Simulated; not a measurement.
**Tc of Al (Fm-3m) from its phonons**

Aim: the phonon-mediated transition temperature of Al (Fm-3m) at ambient pressure, over a range of μ*. The cell shown first is a relaxed one, from steps not shown here.

Program: an electronic-structure code. Level of theory: DFT r2SCAN, scalar-relativistic, plane waves, PAW, in the first sound run; inputs show where later runs differ. Results are calculated unless marked as measured.

**What experiment says.**

“Electronic transport properties of topological insulator films and low dimensional superconductors” (2013, arxiv:1310.7405) quotes from earlier work for Al (bulk Al, determined independently): superconducting transition temperature (bulk Tc) 1.2 K.

### Step 1. The cell after earlier relaxation steps

It takes space group Fm-3m (No. 225, cubic). The conventional cell has a = 3.996 Å, b = 3.996 Å, c = 3.996 Å, α = 90.00°, β = 90.00°, γ = 90.00°. Al has 12 Al at 2.83 Å nearest.

### Step 2. Electron–phonon run: r2SCAN at its own relaxed cell

The run that gives the couplings also evaluates McMillan's and Allen and Dynes's formulas and, where asked, the Eliashberg equations, over a range of μ*.

input.yaml

```yaml
crystal:
  lattice:
    - [0.0, 1.9979063048, 1.9979063048]
    - [1.9979063048, 0.0, 1.9979063048]
    - [1.9979063048, 1.9979063048, 0.0]
  atoms:
    - { symbol: Al, position: [0.0, 0.0, 0.0] }
kpoints:
  mp_grid: { grid: [12, 12, 12] }
hamiltonian:
  xc: r2scan
scf:
  occupations: { method: methfessel_paxton, width: 0.2 }
output:
  eigenvalues: true
phonons:
  method: dfpt
  qmesh: [4, 4, 4]
  temperatures: { t_max: 1000, t_step: 50 }
  qpath:
    path:
      - [[0.0, 0.0, 0.0], [0.5, 0.0, 0.5], [0.625, 0.25, 0.625]]
      - [[0.375, 0.375, 0.75], [0.0, 0.0, 0.0], [0.5, 0.5, 0.5], [0.5, 0.25, 0.75], [0.5, 0.0, 0.5]]
    npoints: 6
  electrical_resistivity:
    mesh: [20, 20, 20]
    temperatures: [20.0, 50.0, 80.0, 100.0, 150.0, 200.0, 273.0, 300.0, 400.0, 500.0, 600.0, 800.0]
  superconductivity: { mesh: [20, 20, 20] }
```

Started as:

```sh
dft run input.yaml --threads 16 --pin off --max-ram 122880MiB --backend cuda --events-out ev --progress --plain --runs-dir out
```

Numbers of over 12 decimals in the logs are rounded to 6 here.

The program printed:

```text
Engine: dft, aarch64-unknown-linux-gnu
Pseudopotentials: kind: paw
Pseudopotential: Al, paw, valence charge 3, recommended cutoff 500 eV (meta_gga), Al.paw
Functional definition: r2SCAN
  parameter k0 = 0.174
  parameter k1 = 0.065
  parameter a1 = 4.9479
  exchange = r2scan_x(k0 = k0, k1 = k1, a1 = a1)
  correlation = r2scan_c
[...]
Crystal: 1 atoms, lattice volume = 15.950 Å³
Basis set: ecut = 500 eV, 411 PW (Γ), exchange–correlation on 120×120×120 points (125 copies of the dense FFT grid, shifted against one another)
Bands: 6, of which v1, the nominal top of the filled ones, is band 2 counted from 1 (1 counted from 0)
Symmetry: 48 space group operations
k-points: 163 of 1728 (irreducible under 8 space group operations, time reversal used)
Non-local potential: Al, projectors of the file, l = 0: 2, l = 1: 2, l = 2: 1
PAW form: soft (Blöchl's): semilocal exchange-correlation on the pseudo side does not see the compensation charge
PAW frozen core: Al, regenerated for the run's functional (the file was generated under x = pbe(κ = 0.804, μ = 0.219515), c = pbe(β = 0.066725))
PAW one-centre angular grid: Al, 302 points (default); XC on 160 Gauss nodes
Initial density: superposition of atomic densities (neutral atoms: chi_scale 0, normalization atom), corrected by the library's trained network
Initial wavefunctions: pseudopotential atomic-orbital guess
[...]
Functional: x = r2scan, c = r2scan; τ floored in thin density (d = 2e-4 eV/Å³)
SCF iter   1: F=—  HF=-540.408054 eV  |F-HF|=—  |Δ(HF+E_count)|=         —  Δρ=3.16e-3  dr2=1.72e-3  dr2_τ=4.88e-3  ethr=1.77e-3  ⟨swp⟩=4.5  Hψ=8280  notcnv=0
preconditioner: auto → none  [metal: Δε(μ)=0.135 eV  Ē_g=14.428 eV  σ=0.200 eV  W_gap=0.46  n_scr=0 (ndim 8)  ℏωp=16.1 eV  f_vac=0.000  D(μ)=0.52/eV (n_scr^D=0)]
SCF iter   2: F=—  HF=-540.415403 eV  |F-HF|=—  |Δ(HF+E_count)|=   7.35e-3  S|Δr|=    0.00e0  Δρ=2.23e-3  dr2=8.61e-4  dr2_τ=2.53e-6  ethr=5.75e-5  ⟨swp⟩=2.0  Hψ=2535  notcnv=0
[...]
SCF iter   8: F=-540.415325 eV  HF=-540.415325 eV  |F-HF|=1.14e-13  |Δ(HF+E_count)|=  4.98e-11  S|Δr|=    0.00e0  Δρ=6.04e-8  dr2=5.75e-13  dr2_τ=1.90e-15  ethr=1.00e-12  ⟨swp⟩=3.9  Hψ=4990  notcnv=0
SCF 1 converged in 8 iterations: F = -540.415325 eV  dr2 = 5.75e-13
  greatest PAW one-centre occupation: 0.437 electrons in one spin orbital (limit 2), on the Al atom at site 0 (counted from 0), in its partial waves of l = 0
[...]
DFPT response loops at Γ: preconditioner auto → Kerker (q_TF=auto, 2.065 Å⁻¹) (partly filled bands, converged f_vac=0.000); β = 1.00, the filter's whole step (`scf.mixing.beta` (0.50) is not read by the response loops under this deck's `scf.mixing.preconditioner`; to damp them name `kerker` or `kerker_dos`, under which they read `scf.mixing.beta`, and type it under 1.00, their step now; both keys bind the ground state too); Broyden in place of MSR1
[...]
NSCF: frozen V_eff on 72 k-points, pencils in batches of 32, up to order 24
[...]
NSCF: frozen V_eff on 1872 k-points
[...]
DFPT response loops at q = (0, 0, 0.25) (fractional): mixed as the last ones told, above
[...]
NSCF: frozen V_eff on 952 k-points
[...]
DFPT response loops at q = (0, 0, -0.5) (fractional): mixed as the last ones told, above
[...]
NSCF: frozen V_eff on 1020 k-points
[...]
DFPT response loops at q = (0, 0.25, 0.25) (fractional): mixed as the last ones told, above
[...]
NSCF: frozen V_eff on 3456 k-points
[...]
DFPT response loops at q = (0, 0.25, -0.5) (fractional): mixed as the last ones told, above
[...]
NSCF: frozen V_eff on 1872 k-points
[...]
DFPT response loops at q = (0, 0.25, -0.25) (fractional): mixed as the last ones told, above
[...]
NSCF: frozen V_eff on 560 k-points
[...]
DFPT response loops at q = (0, -0.5, -0.5) (fractional): mixed as the last ones told, above
[...]
NSCF: frozen V_eff on 1020 k-points
[...]
DFPT response loops at q = (0.25, -0.5, -0.25) (fractional): mixed as the last ones told, above
[...]
k-points: 72 of 1728
[...]
SCF iter   1: F=—  HF=-540.408053 eV  |F-HF|=—  |Δ(HF+E_count)|=         —  Δρ=3.16e-3  dr2=1.72e-3  dr2_τ=4.88e-3  ethr=1.77e-3  ⟨swp⟩=4.5  Hψ=3641  notcnv=0
SCF iter   2: F=—  HF=-540.415403 eV  |F-HF|=—  |Δ(HF+E_count)|=   7.35e-3  S|Δr|=    0.00e0  Δρ=2.23e-3  dr2=8.61e-4  dr2_τ=2.53e-6  ethr=5.75e-5  ⟨swp⟩=2.0  Hψ=1119  notcnv=0
[...]
SCF 2 converged in 8 iterations: F = -540.415325 eV  dr2 = 5.64e-13
[...]
SCF converged after 8 iterations
[...]
Hall coefficient in a weak field at 100 K (a third of the trace): -1.061e-11 m³/C (as a tensor it moves by 25.4 % between the two finest meshes); by each state's relaxation time: -1.623e-11 m³/C; by a constant relaxation time: (none: it, or that of a finer mesh, parts from a neighbouring mesh's by over half of the finer one's)
  mean free path at 150 K (of a tensor a third of its trace): 83.5 nm by what each carries, 75.0 by the Fermi surface alone
  Hall coefficient in a weak field at 150 K (a third of the trace): -9.399e-12 m³/C (as a tensor it moves by 28.1 % between the two finest meshes); by each state's relaxation time: -1.526e-11 m³/C; by a constant relaxation time: (none: it, or that of a finer mesh, parts from a neighbouring mesh's by over half of the finer one's)
  mean free path at 200 K (of a tensor a third of its trace): 49.9 nm by what each carries, 46.1 by the Fermi surface alone
  Hall coefficient in a weak field at 200 K (a third of the trace): -9.622e-12 m³/C (as a tensor it moves by 29.7 % between the two finest meshes); by each state's relaxation time: -1.546e-11 m³/C; by a constant relaxation time: (none: it, or that of a finer mesh, parts from a neighbouring mesh's by over half of the finer one's)
  mean free path at 273 K (of a tensor a third of its trace): 31.8 nm by what each carries, 29.8 by the Fermi surface alone
  Hall coefficient in a weak field at 273 K (a third of the trace): -9.924e-12 m³/C (as a tensor it moves by 30.8 % between the two finest meshes); by each state's relaxation time: -1.566e-11 m³/C; by a constant relaxation time: (none: it, or that of a finer mesh, parts from a neighbouring mesh's by over half of the finer one's)
  mean free path at 300 K (of a tensor a third of its trace): 28.2 nm by what each carries, 26.5 by the Fermi surface alone
  Hall coefficient in a weak field at 300 K (a third of the trace): -9.975e-12 m³/C (as a tensor it moves by 31.0 % between the two finest meshes); by each state's relaxation time: -1.568e-11 m³/C; by a constant relaxation time: (none: it, or that of a finer mesh, parts from a neighbouring mesh's by over half of the finer one's)
  mean free path at 400 K (of a tensor a third of its trace): 19.9 nm by what each carries, 18.9 by the Fermi surface alone
  Hall coefficient in a weak field at 400 K (a third of the trace): -9.981e-12 m³/C (as a tensor it moves by 31.4 % between the two finest meshes); by each state's relaxation time: -1.563e-11 m³/C; by a constant relaxation time: (none: it, or that of a finer mesh, parts from a neighbouring mesh's by over half of the finer one's)
  mean free path at 500 K (of a tensor a third of its trace): 15.5 nm by what each carries, 14.7 by the Fermi surface alone
  Hall coefficient in a weak field at 500 K (a third of the trace): -9.824e-12 m³/C (as a tensor it moves by 31.3 % between the two finest meshes); by each state's relaxation time: -1.544e-11 m³/C; by a constant relaxation time: (none: it, or that of a finer mesh, parts from a neighbouring mesh's by over half of the finer one's)
  mean free path at 600 K (of a tensor a third of its trace): 12.8 nm by what each carries, 12.1 by the Fermi surface alone
  Hall coefficient in a weak field at 600 K (a third of the trace): -9.605e-12 m³/C (as a tensor it moves by 31.2 % between the two finest meshes); by each state's relaxation time: -1.519e-11 m³/C; by a constant relaxation time: (none: it, or that of a finer mesh, parts from a neighbouring mesh's by over half of the finer one's)
  mean free path at 800 K (of a tensor a third of its trace): 9.43 nm by what each carries, 8.99 by the Fermi surface alone
  Hall coefficient in a weak field at 800 K (a third of the trace): -9.125e-12 m³/C (as a tensor it moves by 30.5 % between the two finest meshes); by each state's relaxation time: -1.466e-11 m³/C; by a constant relaxation time: (none: it, or that of a finer mesh, parts from a neighbouring mesh's by over half of the finer one's)
  the resistivity times a path that all electrons share, by the Fermi surface of the deck's mesh alone (a third of the trace): 5.396e-16 Ω·m²
  not converged in the mesh (λ; λ_tr; the resistivity at 20 K by 28.06 %; the resistivity at 50 K by 5.38 %; the resistivity at 80 K by 6.15 %; the resistivity at 100 K by 6.36 %; the resistivity at 150 K by 6.75 %; the resistivity at 200 K by 6.97 %; the resistivity at 273 K by 7.06 %; the resistivity at 300 K by 7.09 %; the resistivity at 400 K by 7.11 %; the resistivity at 500 K by 7.14 %; the resistivity at 600 K [...]
  vibrations of 64 cells: unjudged by the run; compare a larger repeat
  the changes of the potential over all sites missed a rigid shift's by 0.00 % (the site terms' by 0.01 %, the kinetic term's by 0.01 %)
  at the force constants' own smearing the fine mesh and the k-points of their solves give squared frequencies that differ by 17.6 % of the larger at the most, at (0, 0, -0.5)
--- Superconductivity: potentials and phonons of a 4×4×4 supercell ---
           mesh         λ    ħω_log (meV)  μ* declared at (meV)
       20×20×20    0.3595          27.692               31.006
       10×10×10    0.3923          28.199               31.115
          5×5×5    0.4129          29.576               31.644
  λ by the species' shares of the modes' patterns: Al 0.3595
  with the Fermi level up to 42.6 meV (the hardest mode) off, states and modes as they are: density of states 0.1722 to 0.3602 /eV of one spin and cell, λ 0.3584 to 0.9498
  transition temperature on the deck's mesh (K), isotropic and anisotropic, restricted to the Fermi surface (FSR) and over the full bandwidth (FBW), and the last with the density of states resolved in a narrower window:
        μ*   McMillan   Allen–Dynes      iso. FSR      iso. FBW    aniso. FSR    aniso. FBW  narrow window
      0.08      1.206         1.222         1.118         1.119         1.180         1.184          1.184
      0.10      0.691         0.699         0.619         0.620         0.668         0.669          0.669
      0.12      0.348         0.352         0.303         0.304         0.337         0.338          0.338
      0.13      0.232         0.235         0.200         0.201         0.227         0.228          0.228
      0.14      0.147         0.148         0.126         0.126         0.146         0.147          0.147
      0.16      0.048         0.048    none_found    none_found    none_found    none_found     none_found
      0.20      0.001         0.001    none_found    none_found    none_found    none_found     none_found
  none_found: no transition down to 0.1 K
  isotope coefficients −∂ln Tc/∂ln M under μ* = 0.13, the force constants as they are, of the isotropic transitions restricted to the Fermi surface and over the full bandwidth: Al 0.129 and 0.129
  gaps at the Fermi level over the full bandwidth under μ* = 0.1, 0.167 K: 0.075 to 0.129 meV
  gaps at the Fermi level over the full bandwidth under μ* = 0.13, 0.057 K: 0.024 to 0.046 meV
  not converged in the mesh (λ, the transition temperature): between neighbouring meshes, the two finest first, λ moves by 9.14 % and 5.24 % and the anisotropic transition temperature over the full bandwidth at μ* = 0.13 by 118.20 % and 66.88 %; converged means that the two finest part by at most 2.00 % and 5.00 %
  vibrations of 64 cells: unjudged by the run; compare a larger repeat
  the changes of the potential over all sites missed a rigid shift's by 0.00 % (the site terms' by 0.01 %, the kinetic term's by 0.01 %)
  at the force constants' own smearing the fine mesh and the k-points of their solves give squared frequencies that differ by 17.6 % of the larger at the most, at (0, 0, -0.5)
```

Elapsed: 42 s, on 1 × NVIDIA GB200 with 16 threads of Arm Neoverse V2, shared host; peak memory 1.9 GiB.

Numbers from this step:

```
volume per atom                                                                : 15.95 Å³/atom
metallic on mesh                                                               : yes
gap on the k-mesh                                                              : 0 eV
zero-point energy                                                              : 0.04251 eV/cell
share of imaginary modes in the plain interpolation between solved wavevectors : 0
highest frequency, solved or plainly interpolated                              : 357.6 cm⁻¹
Debye temperature (second moment)                                              : 441 K
resistivity at 300 K                                                           : 2.037 μΩ cm
coupling constant λ                                                            : 0.3595
density of states at the Fermi level                                           : 0.1728 states/eV a spin and cell
log mean phonon energy ħω_log                                                  : 27.69 meV
transport coupling constant λ_tr                                               : 0.2888, 0.2888, 0.2888 (xx, yy, zz)
Drude plasma energy                                                            : 12.44, 12.44, 12.44 eV (xx, yy, zz)
resistivity times mean free path                                               : 5.396, 5.396, 5.396 × 10⁻¹⁶ Ω m² (xx, yy, zz)
second-moment phonon energy ħω₂                                                : 31.01 meV
coupling λ by branch                                                           : 0.0758, 0.101, 0.183 (branches by rank of frequency)
```

An empty cell: under 1 mK by a formula, or no transition down to the floor of the Eliashberg search. Transition temperatures:

```tsv
μ*	McMillan Tc (K)	Allen–Dynes Tc (K)	isotropic Fermi-surface Tc (K)	isotropic full bandwidth Tc (K)	anisotropic Fermi-surface Tc (K)	anisotropic full bandwidth Tc (K)	anisotropic narrow window Tc (K)
0.08	1.21	1.22	1.12	1.12	1.18	1.18	1.18
0.1	0.691	0.699	0.619	0.62	0.668	0.669	0.669
0.12	0.348	0.352	0.303	0.304	0.337	0.338	0.338
0.13	0.232	0.235	0.2	0.201	0.227	0.228	0.228
0.14	0.147	0.148	0.126	0.126	0.146	0.147	0.147
0.16	0.0479	0.0483	-	-	-	-	-
0.2	0.00122	0.00123	-	-	-	-	-
```

(Part 1 of 2 ends here.)

[Logs are printed without paths, hosts, clocks, repeated set-up lines and the standing remarks that a program may print on its own settings, such as how far it seeks lower states.]

[Hosts, paths, dates, database ids (printed as entryN), source tags and the programs' standing remarks are cut or masked in the printed files.]
